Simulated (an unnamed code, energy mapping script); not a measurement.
# NiI2: energy mapping under LDA+U (6 eV), part 3 of 3

Aim: the exchange couplings of NiI2 from the energies of a few collinear orders, and the ordering temperature that they give.

LDA with U = 6 eV on Ni d, ortho-atomic projectors; plane waves, U on orthogonalised atomic orbitals unless named otherwise, collinear spin, no spin–orbit coupling.

So far. Step 10 (Order 8: compensated +−, cell D of 6 atoms): The run ends antiferromagnetic, 6.89 meV a magnetic atom below the parallel order of its cell. Step 11 (Run 9 (parallel; cell E, 9 atoms)): The run ends ferromagnetic. For each magnetic atom its energy differs from the parallel run of the first cell by -0.05 meV, an error that one common reference would have brought in.

The database entry behind the starting cell differs from later determinations by our own check (an axis about 0.9 % short against later determinations), so it need not match the best structure at ambient conditions.

## Step 12: Uncompensated ++− start in cell E (9 atoms)

This order reverses 0 of the 6 neighbours at 3.89 Å, 0 of the 6 neighbours at 6.74 Å and 4 of the 6 neighbours at 6.92 Å, counted for an average magnetic atom.

Contents of input.yaml:

```yaml
crystal:
  lattice:
    - [1.946, -3.370570872, 0.0]
    - [-3.892, 0.0, 0.0]
    - [0.0, 0.0, -19.634000001]
  atoms:
    - { symbol: Ni, position: [0.666666667, 0.333333333, 0.666666667], spin: 2.0 }
    - { symbol: Ni, position: [0.333333333, 0.666666667, 0.333333333], spin: 2.0 }
    - { symbol: Ni, position: [0.0, 0.0, 0.0], spin: -2.0 }
    - { symbol: I, position: [0.666666667, 0.333333333, 0.416666667] }
    - { symbol: I, position: [0.333333333, 0.666666667, 0.083333333] }
    - { symbol: I, position: [0.0, 0.0, 0.75] }
    - { symbol: I, position: [0.666666667, 0.333333333, 0.916666667] }
    - { symbol: I, position: [0.333333333, 0.666666667, 0.583333333] }
    - { symbol: I, position: [0.0, 0.0, 0.25] }
magnetization:
  spin_polarized: true
kpoints:
  mp_grid: { grid: [8, 8, 2] }
hamiltonian:
  xc: lda
  hubbard:
    sites:
      - { species: Ni, l: d, u_eff: 6.0 }
      - { site: 0, l: d, u_eff: 6.0, starting_ns: [{ spin: up, occupation_matrix: ni1_major }, { spin: down, occupation_matrix: ni1_minor }] }
      - { site: 1, l: d, u_eff: 6.0, starting_ns: [{ spin: up, occupation_matrix: ni1_major }, { spin: down, occupation_matrix: ni1_minor }] }
      - { site: 2, l: d, u_eff: 6.0, starting_ns: [{ spin: up, occupation_matrix: ni1_minor }, { spin: down, occupation_matrix: ni1_major }] }
    projectors: ortho-atomic
    occupation_matrices:
      ni1_major:
        matrix:
          - [0.996, 0.0, 0.0, 0.0, 0.0]
          - [0.0, 0.997, 0.0, 0.0, 0.0]
          - [0.0, 0.0, 0.997, 0.0, 0.0]
          - [0.0, 0.0, 0.0, 0.996, 0.0]
          - [0.0, 0.0, 0.0, 0.0, 0.996]
      ni1_minor:
        matrix:
          - [0.993, 0.0, 0.0, 0.0, 0.0]
          - [0.0, 0.525, 0.0, 0.0, 0.312]
          - [0.0, 0.0, 0.525, 0.312, 0.0]
          - [0.0, 0.0, 0.312, 0.784, 0.0]
          - [0.0, 0.312, 0.0, 0.0, 0.784]
scf:
  occupations: { method: fermi_dirac, width: 0.05 }
output:
  eigenvalues: true
```

Command:

```sh
$ dft run input.yaml --threads 4 --pin off --max-ram 8192MiB --backend cpu --events-out ev --progress --plain --runs-dir out
```

Numbers of over 12 decimals in the logs are rounded to 6 here.

The program printed:

```text
[...]
Crystal: 9 atoms, lattice volume = 257.564 Å³
Basis set: ecut = 420 eV, 5093 PW (Γ)
Bands: 98, of which v1, the nominal top of the filled ones, is band 78 counted from 1 (77 counted from 0)
Symmetry: 12 space group operations
[...]
k-points: 20 of 128
[...]
Starting moments: Σ|m| = 6 μB on 3 of 9 sites
[...]
k-point 0 ↑: bands = [... 74 lower, 7.6908, 7.8145, 7.8145, 7.9293, 7.9293, 9.2956, 9.2956, 11.4206, ... 16 higher]
  k-point 1 ↑: bands = [... 74 lower, 7.6443, 7.8508, 7.8508, 7.9144, 7.9144, 9.2956, 9.2956, 11.7985, ... 16 higher]
  k-point 2 ↑: bands = [... 74 lower, 7.3192, 7.4838, 7.5452, 7.7518, 7.8942, 8.9558, 9.2511, 12.0982, ... 16 higher]
  k-point 19 ↓: bands = [... 74 lower, 6.1264, 6.6205, 6.9156, 8.6919, 8.7588, 8.9548, 8.9820, 11.3847, ... 16 higher]
Occupation matrices written to <dir>
[key lines of the parts left out:]
SCF converged after 17 iterations
Magnetization: 1.9998 μB (78.9999 up, 77.0001 down)
Free energy (F): -61450.163494 eV
Fermi energy:    8.244709 eV
```

The job ended after 26 s (4 threads of Arm Neoverse V1, shared host; peak memory 1.4 GiB; 1.7 min of CPU time).

The run ends ferrimagnetic, 13.58 meV a magnetic atom below the parallel order of its cell.

## Step 13: From energies to couplings

Each energy difference is a sum of couplings weighted by the pairs that the order reverses. A few near shells are fitted to the differences by least squares. Energies are those extrapolated to zero occupation width, not the free energies F.

The orders that converged (zero: parallel moments in the same cell):

```
                      order  atoms  energy (meV a magnetic atom)  moments (μB)  moments kept as typed  opposed neighbours at 3.89, 6.74, 6.92 Å
         parallel in cell A      6                          0.00          1.43                    yes                                   0, 0, 0
   compensated +− in cell A      6                          5.89          1.43                    yes                                   4, 4, 4
         parallel in cell B      9                          0.00          1.43                    yes                                   0, 0, 0
uncompensated ++− in cell B      9                        -12.78  1.40 to 1.41                    yes                                4, 0, 2.67
         parallel in cell C      6                          0.00          1.43                    yes                                   0, 0, 0
   compensated +− in cell C      6                        -20.05          1.41                    yes                                   0, 0, 6
         parallel in cell D      6                          0.00          1.43                    yes                                   0, 0, 0
   compensated +− in cell D      6                         -6.89          1.41                    yes                                   4, 4, 2
         parallel in cell E      9                          0.00          1.43                    yes                                   0, 0, 0
uncompensated ++− in cell E      9                        -13.58  1.41 to 1.42                    yes                                   0, 0, 4
```

Couplings from the energies, with E = −Σ J e·e over ordered pairs:

| pair | distance (Å) | neighbours | J (meV) |
| --- | --- | --- | --- |
| Ni–Ni | 3.89 | 6 | -0.478 |
| Ni–Ni | 6.74 | 6 | 1.67 |
| Ni–Ni | 6.92 | 6 | -0.460 |
| Ni–Ni | 7.94 | 6 | -1.22 |

These orders cannot tell some unfitted shells from fitted ones: the value at 3.89 Å holds J(3.89) + J(7.78), the value at 6.74 Å holds J(6.74) − J(7.78) and the value at 6.92 Å holds J(6.92) + 2 J(8.84); other unfitted shells add to the values wholly or in part. No temperature is drawn.

The script's first fit left out a shell that the energies need; these couplings were computed anew from the same energies.

## Step 14: Beside the first set of runs

The first set of orders, under PBE+U (6 eV), took 22 min of CPU time summed over its finished orders (seed run apart), these 25 min.

```csv
quantity,this set,first set
"J at 3.89 Å, meV",-0.478,0.0778
"J at 6.74 Å, meV",1.67,1.09
"J at 6.92 Å, meV",-0.460,-0.273
"J at 7.94 Å, meV",-1.22,-0.759
```

The coupling that led in the first set goes from 1.09 to 1.67 meV.

## Step 15: What came out

```json
{
  "lowest order tried": "compensated +− in cell C",
  "largest fitted value (a combination of shells), Ni–Ni at 6.74 Å": "1.67 meV"
}
```

Of the orders tried, NiI2 prefers the order “compensated +− in cell C” under LDA+U (6 eV), with 0 of 6 neighbours at 3.89 Å, 0 of 6 neighbours at 6.74 Å and 6 of 6 neighbours at 6.92 Å opposed. The coupling at 6.74 Å is 1.5 times that of the first set, at 1.1 times the CPU time. The largest fitted value is 1.7 meV, at 6.74 Å. It is a combination of shells that these orders cannot split, so neither its size nor its sign can be laid on that pair alone. The orders also reverse pairs at 7.78 and 8.84 Å, which are not fitted, so the fitted values hold their part too. The 5 differences hold only 4 independent equations for a pair model, so the fit of 4 couplings has none to spare and its small miss tests the pair form alone. In the fitted orders moments change by up to 1.9 % against the parallel run of the same cell, so their size stays put. With a near shell that the orders cannot separate, no temperature is given.

[Logs and program files are shortened in this print: banners, set-up blocks, solver, clock and traceback lines can be left out without a mark of their own.]

[Logs are printed without paths, hosts, clocks, repeated set-up lines and the standing remarks that a program may print on its own settings, such as how far it seeks lower states.]

[Hosts, paths, dates, database ids (printed as entryN), source tags and the programs' standing remarks are cut or masked in the printed files.]

[Where a cell is said to come from a database of computed structures, the database is the Materials Project.]
